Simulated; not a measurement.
**V_N-Be_Ga (+1) in a 54-atom cell of GaN (F-43m)**

How does the lattice of GaN (F-43m) respond to V_N-Be_Ga at charge +1, and which states lie at the filling edge? The model is a cell of 54 host atoms with 1 site emptied and Be put on another atom's site.

Program: an electronic-structure code. Level of theory: plane-wave PAW DFT, r2SCAN; relaxation and single points of a defect supercell at fixed charge in a uniform background. Results are calculated unless marked as measured.

**1. Starting point**

The cell holds 53 atoms: 26 Ga, 26 N and 1 Be. Its edges and angles: a = 9.542 Å, b = 9.542 Å, c = 9.542 Å, α = 60.0°, β = 60.0°, γ = 60.0°. It derives from GaN (space group F-43m). Nearest the centre at fractional (0.375, 0.542, 0.375): Be32 at 0.97 Å, N16 at 2.45 Å, N31 at 2.45 Å, Ga44 at 2.45 Å, N33 at 2.45 Å, Ga28 at 2.45 Å, Ga27 at 2.45 Å, N26 at 3.33 Å. The cell carries charge +1.

Coordinates:

```xyz
53
Lattice="0.0000 6.7473 6.7473 6.7473 0.0000 6.7473 6.7473 6.7473 0.0000" Properties=species:S:1:pos:R:3 pbc="T T T"
Ga    0.0000    0.0000    0.0000
N     1.1245    1.1245    1.1245
Ga    2.2491    2.2491    0.0000
N     3.3736    3.3736    1.1245
Ga    4.4982    4.4982    0.0000
N     5.6227    5.6227    1.1245
Ga    2.2491    0.0000    2.2491
N     3.3736    1.1245    3.3736
Ga    4.4982    2.2491    2.2491
N     5.6227    3.3736    3.3736
Ga    6.7473    4.4982    2.2491
N     7.8718    5.6227    3.3736
Ga    4.4982    0.0000    4.4982
N     5.6227    1.1245    5.6227
Ga    6.7473    2.2491    4.4982
N     7.8718    3.3736    5.6227
Ga    8.9964    4.4982    4.4982
N    10.1209    5.6227    5.6227
Ga    0.0000    2.2491    2.2491
N     1.1245    3.3736    3.3736
Ga    2.2491    4.4982    2.2491
N     3.3736    5.6227    3.3736
Ga    4.4982    6.7473    2.2491
N     5.6227    7.8718    3.3736
Ga    2.2491    2.2491    4.4982
N     3.3736    3.3736    5.6227
Ga    4.4982    4.4982    4.4982
Ga    6.7473    6.7473    4.4982
N     7.8718    7.8718    5.6227
Ga    4.4982    2.2491    6.7473
N     5.6227    3.3736    7.8718
Be    6.7473    4.4982    6.7473
N     7.8718    5.6227    7.8718
Ga    8.9964    6.7473    6.7473
N    10.1209    7.8718    7.8718
Ga    0.0000    4.4982    4.4982
N     1.1245    5.6227    5.6227
Ga    2.2491    6.7473    4.4982
N     3.3736    7.8718    5.6227
Ga    4.4982    8.9964    4.4982
N     5.6227   10.1209    5.6227
Ga    2.2491    4.4982    6.7473
N     3.3736    5.6227    7.8718
Ga    4.4982    6.7473    6.7473
N     5.6227    7.8718    7.8718
Ga    6.7473    8.9964    6.7473
N     7.8718   10.1209    7.8718
Ga    4.4982    4.4982    8.9964
N     5.6227    5.6227   10.1209
Ga    6.7473    6.7473    8.9964
N     7.8718    7.8718   10.1209
Ga    8.9964    8.9964    8.9964
N    10.1209   10.1209   10.1209
```

The host's dielectric constants go in as inputs: 6.00 for the electrons alone, 10.56 with the ions, computed on the host (DFPT, PBEsol, on the r2SCAN cell), and a cell off the functional's own equilibrium shifts the ionic part.

The cell's shortest repeat is 9.5 Å.

The run is spin-polarised, with the moment locked to 1 μB.

**2. Geometry, r2SCAN**

Random displacements of about 0.05 Å break the site symmetry at the start, so that the relaxation can reach a distorted minimum if there is one. Forces are taken on a 2×2×2 shifted mesh. The cell holds 1 electron fewer than the neutral one, with a uniform background that keeps it neutral on the whole. The electron count is odd, so at least one spin is unpaired; this run locks the moment at 1 μB.

The input, qp1_M1.relax/input.yaml:

```yaml
crystal:
  lattice:
    - [0.0, 2.24909694, 2.24909694]
    - [2.24909694, 0.0, 2.24909694]
    - [2.24909694, 2.24909694, 0.0]
  atoms:
    - { symbol: Ga, position: [0.0, 0.0, 0.0] }
    - { symbol: "N", position: [0.25, 0.25, 0.25] }
  supercell: [3, 3, 3]
  defects: [{ vacancy: 27 }, { substitution: { at: 32, symbol: Be } }]
total_charge: 1
basis:
  ecutwfc: 500
  xc_grid: 2
hamiltonian:
  xc: r2scan
  pseudopotentials: { kind: paw, paw: { folder: soft_1 } }
kpoints:
  mp_grid: { grid: [2, 2, 2], shift: [0.5, 0.5, 0.5] }
magnetization:
  spin_polarized: true
  initial_magnetization: 1
  spin_locking: { lock_magnetization: hard }
scf:
  occupations: { method: fixed }
  max_iter: 80
output:
  forces: true
  charged_corrections:
    epsilon: 6.0
    static_epsilon: 10.56
    defect_position: [0.375, 0.541667, 0.375]
relax:
  f_tol: 0.02
  max_steps: 80
  random_displacement: { amplitude: 0.05, seed: 8910 }
checkpoint:
  write: "../qp1_M1.relax.run"
  compress: false
  write_wavefunctions: true
  write_every: 100000
```

On the command line:

```sh
$ dft run input.yaml --threads 8 --pin off --max-ram 15073MiB --backend cpu --events-out ev --progress --plain --runs-dir out
```

Numbers of over 12 decimals in the logs are rounded to 6 here.

What it wrote:

```text
[... repeated set-up lines and file paths are left out, and long positions are rounded to six places ...]
Warning: This run holds its total moment fixed (magnetization.spin_locking.lock_magnetization: hard) and mixes its density by anderson or broyden (scf.mixing.algorithm, typed or taken by auto). [...]
Engine: dft, aarch64-unknown-linux-gnu
Pseudopotentials: kind: paw
Pseudopotential: Ga, paw, valence charge 13, recommended cutoff 500 eV (meta_gga), soft_1/Ga.paw
Pseudopotential: N, paw, valence charge 5, recommended cutoff 500 eV (meta_gga), soft_1/N.paw
Pseudopotential: Be, paw, valence charge 2, recommended cutoff 500 eV (meta_gga), soft_1/Be.paw
Functional definition: r2SCAN
  parameter k0 = 0.174
  parameter k1 = 0.065
  parameter a1 = 4.9479
  exchange = r2scan_x(k0 = k0, k1 = k1, a1 = a1)
  correlation = r2scan_c
Crystal: 53 atoms, lattice volume = 614.353 Å³
Basis set: ecut = 500 eV, 15593 PW (Γ), exchange–correlation on 144×144×144 points (8 copies of the dense FFT grid, shifted against one another)
Bands: 288, of which v1, the nominal top of the filled ones, is band 235 counted from 1 (234 counted from 0)
Symmetry: 1 space group operations
k-points: 4 of 8 (time reversal used)
Non-local potential: Ga, projectors of the file, l = 0: 2, l = 1: 2, l = 2: 3, l = 3: 1
Non-local potential: N, projectors of the file, l = 0: 2, l = 1: 2, l = 2: 1
Non-local potential: Be, projectors of the file, l = 0: 2, l = 1: 2, l = 2: 1
PAW form: soft (Blöchl's): semilocal exchange-correlation on the pseudo side does not see the compensation charge
PAW frozen core: Ga, regenerated for the run's functional (the file was generated under x = pbe(κ = 0.804, μ = 0.219515), c = pbe(β = 0.066725))
PAW frozen core: N, regenerated for the run's functional (the file was generated under x = pbe(κ = 0.804, μ = 0.219515), c = pbe(β = 0.066725))
PAW frozen core: Be, regenerated for the run's functional (the file was generated under x = pbe(κ = 0.804, μ = 0.219515), c = pbe(β = 0.066725))
PAW one-centre angular grid: Ga, 590 points (default); XC on 160 Gauss nodes
PAW one-centre angular grid: N, 302 points (default); XC on 160 Gauss nodes
PAW one-centre angular grid: Be, 302 points (default); XC on 224 Gauss nodes
Initial density: superposition of atomic densities (chi_scale 0.1, normalization cell, long waves kept (reshape's long-wave potential 0.19 eV rms))
Starting moments: Σ|m| = 1 μB on 53 of 53 sites
Initial wavefunctions: pseudopotential atomic-orbital guess
Functional: x = r2scan, c = r2scan; τ floored in thin density (d = 2e-4 eV/Å³)
SCF iter   1: F=—  HF=-108699.456621 eV  |F-HF|=—  |Δ(HF+E_count)|=         —  Δρ=6.12e-2 (↑5.87e-2 ↓6.12e-2)  dr2=7.00e1  dr2_τ=1.82e0  dr2_m=5.63e-2  M=1.000 μB ∫|m|=1.054 μB  β_m=1.20  ethr=3.10e-3  ⟨swp⟩=4.0  Hψ=6092  notcnv=0  defer=400
preconditioner: auto → Resta (q_TF=auto, 2.608 Å⁻¹)  ε∞=4.3  [insulator: Δε(μ)=0.467 eV  Ē_g=17.815 eV  n_scr=168 (ndim 8)  ℏωp=32.4 eV  f_vac=0.000  ε∞_Penn≈4.3]
spin=Collinear: Resta preconditioning applied to the charge; magnetization (m = ρ↑ − ρ↓) channel mixes plain (no charge-response kernel on spin).
SCF iter   2: F=—  HF=-108687.418559 eV  |F-HF|=—  |Δ(HF+E_count)|=    1.20e1  Δρ=3.81e-2 (↑3.81e-2 ↓3.75e-2)  dr2=2.47e1  dr2_τ=9.91e-2  dr2_m=1.60e-3  M=1.000 μB ∫|m|=1.129 μB  β_m=1.20  ethr=3.10e-3  ⟨swp⟩=2.2  Hψ=4364  notcnv=0  defer=397  κ⁻¹=1.0e0(r=1)
SCF iter   3: F=—  HF=-108684.968128 eV  |F-HF|=—  |Δ(HF+E_count)|=    2.45e0  Δρ=1.72e-2 (↑1.66e-2 ↓1.72e-2)  dr2=3.80e0  dr2_τ=2.36e-2  dr2_m=1.07e-2  M=1.000 μB ∫|m|=1.123 μB  β_m=1.20  ethr=3.10e-3  ⟨swp⟩=2.2  Hψ=3527  notcnv=0  defer=403  κ⁻¹=7.5e-2(r=2)
SCF iter   4: F=—  HF=-108684.852689 eV  |F-HF|=—  |Δ(HF+E_count)|=   1.15e-1  Δρ=9.89e-3 (↑9.69e-3 ↓9.89e-3)  dr2=1.52e0  dr2_τ=1.16e-2  dr2_m=4.43e-3  M=1.000 μB ∫|m|=1.143 μB  β_m=1.20  ethr=8.10e-4  ⟨swp⟩=2.0  Hψ=2313  notcnv=0  defer=412  κ⁻¹=1.0e-2(r=3)
SCF iter   5: F=—  HF=-108684.713389 eV  |F-HF|=—  |Δ(HF+E_count)|=   1.39e-1  Δρ=2.82e-3 (↑2.82e-3 ↓2.76e-3)  dr2=1.58e-1  dr2_τ=2.07e-3  dr2_m=1.20e-2  M=1.000 μB ∫|m|=1.216 μB  β_m=1.20  ethr=3.24e-4  ⟨swp⟩=2.8  Hψ=3103  notcnv=0  defer=412  κ⁻¹=2.6e-3(r=4)
SCF iter   6: F=—  HF=-108684.765285 eV  |F-HF|=—  |Δ(HF+E_count)|=   5.19e-2  Δρ=2.03e-3 (↑1.87e-3 ↓2.03e-3)  dr2=5.92e-2  dr2_τ=4.09e-4  dr2_m=8.26e-4  M=1.000 μB ∫|m|=1.190 μB  β_m=1.20  ethr=3.37e-5  ⟨swp⟩=3.0  Hψ=3958  notcnv=0  defer=412  κ⁻¹=1.0e-3(r=5)
SCF iter   7: F=—  HF=-108684.787435 eV  |F-HF|=—  |Δ(HF+E_count)|=   2.21e-2  Δρ=1.34e-3 (↑1.34e-3 ↓1.25e-3)  dr2=2.01e-2  dr2_τ=1.08e-4  dr2_m=2.39e-4  M=1.000 μB ∫|m|=1.170 μB  β_m=1.20  ethr=1.26e-5  ⟨swp⟩=2.2  Hψ=3728  notcnv=0  defer=412  κ⁻¹=2.5e-4(r=6)
SCF iter   8: F=—  HF=-108684.795859 eV  |F-HF|=—  |Δ(HF+E_count)|=   8.42e-3  Δρ=7.99e-4 (↑7.67e-4 ↓7.99e-4)  dr2=6.87e-3  dr2_τ=4.16e-5  dr2_m=4.52e-5  M=1.000 μB ∫|m|=1.165 μB  β_m=1.20  ethr=4.29e-6  ⟨swp⟩=2.9  Hψ=3519  notcnv=0  defer=412  κ⁻¹=8.3e-5(r=7)
SCF iter   9: F=—  HF=-108684.798426 eV  |F-HF|=—  |Δ(HF+E_count)|=   2.57e-3  Δρ=2.36e-4 (↑1.90e-4 ↓2.36e-4)  dr2=7.79e-4  dr2_τ=7.51e-6  dr2_m=4.87e-5  M=1.000 μB ∫|m|=1.163 μB  β_m=1.20  ethr=1.47e-6  ⟨swp⟩=2.0  Hψ=3764  notcnv=0  defer=412  κ⁻¹=1.8e-5(r=8)
SCF iter  10: F=—  HF=-108684.798509 eV  |F-HF|=—  |Δ(HF+E_count)|=   8.34e-5  Δρ=1.43e-4 (↑8.90e-5 ↓1.43e-4)  dr2=3.03e-4  dr2_τ=2.69e-6  dr2_m=2.09e-5  M=1.000 μB ∫|m|=1.164 μB  β_m=1.20  ethr=1.66e-7  ⟨swp⟩=2.0  Hψ=3608  notcnv=0  defer=412  κ⁻¹=1.1e-5(r=8)
SCF iter  11: F=—  HF=-108684.798640 eV  |F-HF|=—  |Δ(HF+E_count)|=   1.31e-4  Δρ=8.21e-5 (↑6.01e-5 ↓8.21e-5)  dr2=8.83e-5  dr2_τ=8.40e-7  dr2_m=4.92e-6  M=1.000 μB ∫|m|=1.165 μB  β_m=1.20  ethr=6.46e-8  ⟨swp⟩=2.0  Hψ=3604  notcnv=0  defer=412  κ⁻¹=1.4e-5(r=8)
SCF iter  12: F=—  HF=-108684.798734 eV  |F-HF|=—  |Δ(HF+E_count)|=   9.36e-5  Δρ=3.55e-5 (↑3.53e-5 ↓3.55e-5)  dr2=1.34e-5  dr2_τ=1.24e-7  dr2_m=1.06e-7  M=1.000 μB ∫|m|=1.166 μB  β_m=1.20  ethr=1.88e-8  ⟨swp⟩=2.0  Hψ=3634  notcnv=0  defer=412  κ⁻¹=5.9e-6(r=8)
SCF iter  13: F=-108684.798773 eV  HF=-108684.798762 eV  |F-HF|=1.13e-5  |Δ(HF+E_count)|=   2.76e-5  Δρ=2.15e-5 (↑2.14e-5 ↓2.15e-5)  dr2=4.62e-6  dr2_τ=3.42e-8  dr2_m=2.40e-8  M=1.000 μB ∫|m|=1.166 μB  ethr=2.13e-9  ⟨swp⟩=3.0  Hψ=6088  notcnv=0
SCF 1 converged in 13 iterations: F = -108684.798773 eV  dr2 = 4.62e-6
  greatest PAW one-centre occupation: 0.994 electrons in one spin orbital (limit 2), on the Ga atom at site 49 (counted from 0), in its partial waves of l = 2
[...]
SCF iter   3: F=—  HF=-108687.934414 eV  |F-HF|=—  |Δ(HF+E_count)|=   1.32e-5  Δρ=6.27e-5 (↑6.13e-5 ↓6.27e-5)  dr2=3.47e-5  dr2_τ=1.08e-7  dr2_m=4.44e-8  M=1.000 μB ∫|m|=1.077 μB  β_m=1.20  ethr=2.28e-8  ⟨swp⟩=2.0  Hψ=2917  notcnv=0  defer=382  κ⁻¹=1.2e-1(r=2)
SCF iter   4: F=—  HF=-108687.934375 eV  |F-HF|=—  |Δ(HF+E_count)|=   3.89e-5  Δρ=9.81e-6 (↑9.81e-6 ↓9.57e-6)  dr2=2.98e-6  dr2_τ=1.08e-8  dr2_m=1.10e-8  M=1.000 μB ∫|m|=1.077 μB  β_m=1.20  ethr=7.40e-9  ⟨swp⟩=2.0  Hψ=3745  notcnv=0  defer=382  κ⁻¹=6.1e-3(r=3)
SCF iter   5: F=—  HF=-108687.934376 eV  |F-HF|=—  |Δ(HF+E_count)|=   1.43e-6  Δρ=6.30e-6 (↑6.30e-6 ↓6.13e-6)  dr2=1.32e-6  dr2_τ=3.53e-9  dr2_m=4.43e-9  M=1.000 μB ∫|m|=1.077 μB  β_m=1.20  ethr=6.35e-10  ⟨swp⟩=2.0  Hψ=3588  notcnv=0  defer=382  κ⁻¹=2.4e-3(r=4)
SCF iter   6: F=—  HF=-108687.934377 eV  |F-HF|=—  |Δ(HF+E_count)|=   5.56e-7  Δρ=3.71e-6 (↑3.36e-6 ↓3.71e-6)  dr2=3.37e-7  dr2_τ=1.10e-9  dr2_m=4.10e-9  M=1.000 μB ∫|m|=1.077 μB  β_m=1.20  ethr=2.81e-10  ⟨swp⟩=2.0  Hψ=3590  notcnv=0  defer=382  κ⁻¹=5.2e-4(r=5)
SCF iter   7: F=—  HF=-108687.934377 eV  |F-HF|=—  |Δ(HF+E_count)|=   1.80e-8  Δρ=1.17e-6 (↑1.17e-6 ↓1.14e-6)  dr2=3.45e-8  dr2_τ=1.42e-10  dr2_m=1.09e-9  M=1.000 μB ∫|m|=1.077 μB  β_m=1.20  ethr=2.13e-11  ⟨swp⟩=3.0  Hψ=6088  notcnv=0  κ⁻¹=1.9e-4(r=6)
SCF iter   8: F=-108687.934377 eV  HF=-108687.934377 eV  |F-HF|=2.50e-8  |Δ(HF+E_count)|=   6.10e-9  Δρ=6.63e-7 (↑6.59e-7 ↓6.63e-7)  dr2=1.09e-8  dr2_τ=3.94e-11  dr2_m=4.70e-11  M=1.000 μB ∫|m|=1.077 μB  ethr=7.36e-12  ⟨swp⟩=3.0  Hψ=5000  notcnv=0
SCF 6 converged in 8 iterations: F = -108687.934377 eV  dr2 = 1.09e-8
relax step   6: F+E_penalty+E_count = -108687.93437678 eV  Δ(F+E_penalty+E_count) = -1.916e-4 eV  max|allowed force component| = 8.455e-3 eV/Å  Δτ_max = 0.0042 Å  (8 SCF iters, accepted)
NSCF: frozen V_eff on 4 k-points
the band table was solved once a step of the walk had ended and its energy, with any forces and stress, was formed, with the checks that follow a solve (9212 applications of the Hamiltonian). They found nothing against the state; [...]
iter 1 solved again at ethr=2.33e-12 eV; its pass at ethr=3.10e-3 eV (dr2=1.09e-8 eV) is discarded
SCF iter   1: F=—  HF=-108687.934377 eV  |F-HF|=—  |Δ(HF+E_count)|=         —  Δρ=6.64e-7 (↑6.59e-7 ↓6.64e-7)  dr2=1.09e-8  dr2_τ=3.94e-11  dr2_m=4.76e-11  M=1.000 μB ∫|m|=1.077 μB  β_m=1.20  ethr=2.33e-12  ⟨swp⟩=2.5  Hψ=8163  notcnv=0
SCF iter   2: F=-108687.934377 eV  HF=-108687.934377 eV  |F-HF|=1.35e-8  |Δ(HF+E_count)|=   1.45e-8  Δρ=5.25e-7 (↑5.13e-7 ↓5.25e-7)  dr2=6.78e-9  dr2_τ=2.12e-11  dr2_m=4.87e-12  M=1.000 μB ∫|m|=1.077 μB  ethr=2.32e-12  ⟨swp⟩=2.5  Hψ=4216  notcnv=0
SCF 7 converged in 2 iterations: F = -108687.934377 eV  dr2 = 6.78e-9
NSCF: frozen V_eff on 4 k-points
the band table was solved once a step of the walk had ended and its energy, with any forces and stress, was formed, with the checks that follow a solve (6934 applications of the Hamiltonian). They found nothing against the state; [...]
SCF converged after 2 iterations
Stability not checked: this state was not tested for a lower state beside it, because the mixer in use, unlike msr1, does not test its closes by its own steps (another_mixer; see scf.mixing.algorithm and scf.lower_state_search)
Magnetization: 1.0000 μB (235.0000 up, 234.0000 down)
Absolute magnetization: 1.0846 μB (∫|ρ↑−ρ↓|, with the PAW one-centre terms)
Spin contamination: 0.0030 ħ² per cell (⟨S²⟩ above its minimum at these occupations)
Per-site moments (μB) at R_I (Å): [(-1.592505306481127e-5, 0.801041), (0.00128009, 0.800217), (0.00217387, 0.804314), [... 50 left out ...]
Free energy (F): -108687.934377 eV
Harris-Foulkes:  -108687.934377 eV  (|F-HF|=1.35e-8)
Internal energy: -108687.934377 eV  (E = F + TS)
E sigma→0 (E₀):  -108687.934377 eV
Fermi energy:    9.491070 (↑ 9.491070, ↓ 8.943861) eV
--- Per-component energies (eV) ---
  E_band       = -569.827267
  E_kinetic    = 6249.517540
  E_local      = -38696.960682  (includes V_loc(G=0)·N_el)
  E_nonlocal   = -1380.968978
  E_hartree    = 24223.125274
  E_xc         = -3017.820782
  E_vxc        = -3643.732474  (∫ρ·V_xc dr)
  E_paw        = -55728.933511  (= ΣΔE_a)
  E_vpaw       = -11742.864321  (= ΣTr[D̂ρ^β])
  E_aug_tail   = 0.000489  (compensation charges beyond the density's cutoff)
  E_vtau       = 198.932239  (kinetic-family band-sum trace: ∫τ·v_τ [+ j·A + Jᵃ·Aᵃ] dr)
  E_ewald      = -40318.133316
  E_core_change = -17.760411  (= ΣΔE_core)
  E_smearing   = -0.000000  (= −TS)
  E_closure    = 0.000000  (closes the sum)
  E_deformation_potential = 17.641276  (in the stress; not in F)
  Σ components = -108687.934377   (vs F -108687.934377, Δ=0.00e0)
--- Forces (eV/Å), atoms counted from 1 ---
  atom   1  Ga     0.00096158     0.00461970    -0.00168956
  atom   2  N      0.00168828    -0.00203462     0.00220854
  [... 7 atoms left out ...]
  atom  10  N     -0.00298340     0.00030893    -0.00382123
  [... 5 atoms left out ...]
  atom  16  N      0.00021876     0.00270550    -0.00102343
  [... 9 atoms left out ...]
  atom  26  N     -0.00456106    -0.00206325    -0.00253571
  atom  27  Ga     0.00116677    -0.00095822     0.00533237
  atom  28  Ga     0.00291843     0.00077522    -0.00573405
  [... 2 atoms left out ...]
  atom  31  N     -0.00438112     0.00068376     0.00261008
  atom  32  Be     0.00467244    -0.00844847     0.00221081
  atom  33  N     -0.00045000     0.00276304     0.00013318
  [... 10 atoms left out ...]
  atom  44  Ga    -0.00072334    -0.00795248    -0.00400202
  [... 3 atoms left out ...]
  atom  48  Ga    -0.00510977    -0.00393955    -0.00117776
  [... 5 atoms left out ...]
  max |Σ_I F_I| component: 2.09e-3 eV/Å
--- Charged-cell corrections in eV (Makov–Payne, q = +1.000 e, ε = 10.560) ---
  F (periodic)     = -108687.934377  (uncorrected; the corrections below are reported, never added to it)
  E_corr1          = +0.231646  (monopole, q²α_M/2εL)
  F Makov-Payne    = -108687.702731  (F + E_corr1; no measured alignment; for a localised charge, not one spread in a band: unchecked)
  no potential alignment in this run, which stands beside a crystal: run the host's input off dft write-host-input, and read the two finished runs by dft place-levels (neither reads a slab, a wire or a sheet, whose cell leaves a vacuum)
--- Band table (eV; the first three rows and the last of 8) ---
  k-point 0 ↑: bands = ["-7.6188", "-7.2075", "-7.0884", "-7.0601", [... 280 left out ...] "18.3826", "18.5837", "18.7110", "19.1081"]
  k-point 1 ↑: bands = ["-7.4530", "-7.3097", "-7.2085", "-7.0640", [... 280 left out ...] "18.2162", "18.4458", "18.7068", "18.8184"]
  [... further k-points left out ...]
--- Relaxed structure (6 steps of the walk, 6 accepted, 0 SCFs on fresh bases) ---
  F+E_penalty+E_count = -108687.93437678 eV   max|allowed force component| = 8.455e-3 eV/Å
  atoms:
    - { symbol: Ga, position: [-0.000664, 5.748605163863823e-5, 0.000394] }
    - { symbol: N, position: [0.081902, 0.085564, 0.082971] }
    [... 7 atoms left out ...]
    - { symbol: N, position: [0.084026, 0.417441, 0.417755] }
    [... 5 atoms left out ...]
    - { symbol: N, position: [0.099691, 0.746777, 0.410350] }
    [... 9 atoms left out ...]
    - { symbol: N, position: [0.416637, 0.417407, 0.085197] }
    - { symbol: Ga, position: [0.328246, 0.323237, 0.329439] }
    - { symbol: Ga, position: [0.328259, 0.323270, 0.686283] }
    [... 2 atoms left out ...]
    - { symbol: N, position: [0.409237, 0.746791, 0.100799] }
    - { symbol: Be, position: [0.314373, 0.721813, 0.315440] }
    - { symbol: N, position: [0.409226, 0.746734, 0.410322] }
    [... 10 atoms left out ...]
    - { symbol: Ga, position: [0.685659, 0.323129, 0.329237] }
    [... 3 atoms left out ...]
    - { symbol: Ga, position: [0.660077, 0.669365, 0.005213] }
    [... 5 atoms left out ...]
```

Run time: 6.8 min. Hardware: 8 threads of Arm Neoverse V2, shared host; peak memory 9.4 GiB.

Relaxation path:

| step | energy less that of the first step (eV) | largest force component (eV/Å) |
| --- | --- | --- |
| 1 | 0.0000 | 2.0677 |
| 2 | -1.9391 | 1.6430 |
| 3 | -3.0620 | 0.4858 |
| 4 | -3.1322 | 0.0802 |
| 5 | -3.1354 | 0.0234 |
| 6 | -3.1356 | 0.0085 |

The atoms that moved most (Å, from the sites as typed, ahead of the random displacement, the mean shift of all atoms taken out):

| atom | dx | dy | dz | length |
| --- | --- | --- | --- | --- |
| Be32 | 0.248 | -0.248 | 0.248 | 0.430 |
| Ga44 | -0.100 | 0.101 | 0.063 | 0.155 |
| Ga28 | 0.061 | 0.098 | -0.098 | 0.152 |
| Ga27 | -0.098 | -0.060 | -0.099 | 0.151 |
| N33 | -0.068 | -0.093 | -0.068 | 0.134 |
| N31 | 0.093 | 0.068 | -0.068 | 0.134 |
| N16 | -0.068 | 0.068 | 0.092 | 0.133 |
| Ga50 | 0.009 | -0.050 | -0.022 | 0.056 |

The largest force component ends at 0.0085 eV/Å, within the tolerance of 0.02 eV/Å. The energy fell by 3.14 eV, counted from the randomly displaced start.

Neighbours of the ideal centre at the end:

| atom | distance (Å) |
| --- | --- |
| Be32 | 1.404 |
| N31 | 2.334 |
| N33 | 2.336 |
| N16 | 2.341 |
| Ga44 | 2.600 |
| Ga27 | 2.600 |
| Ga28 | 2.604 |
| Ga48 | 3.279 |
| Ga50 | 3.281 |
| Ga30 | 3.282 |
| Ga34 | 3.286 |
| Ga15 | 3.287 |
| Ga17 | 3.289 |
| N43 | 3.302 |
| N26 | 3.305 |
| N45 | 3.305 |

[end of part 1 of 2]

[Logs are printed without paths, hosts, clocks, repeated set-up lines and the standing remarks that a program may print on its own settings, such as how far it seeks lower states.]

[Hosts, paths, dates, database ids (printed as entryN), source tags and the programs' standing remarks are cut or masked in the printed files.]

[A defect's name tells the site on which it was built; relaxed atoms can leave that site.]

[For some hosts the program warned that the k-mesh of the response run may be too coarse for force constants and the static dielectric constant; such warnings are not shown here.]
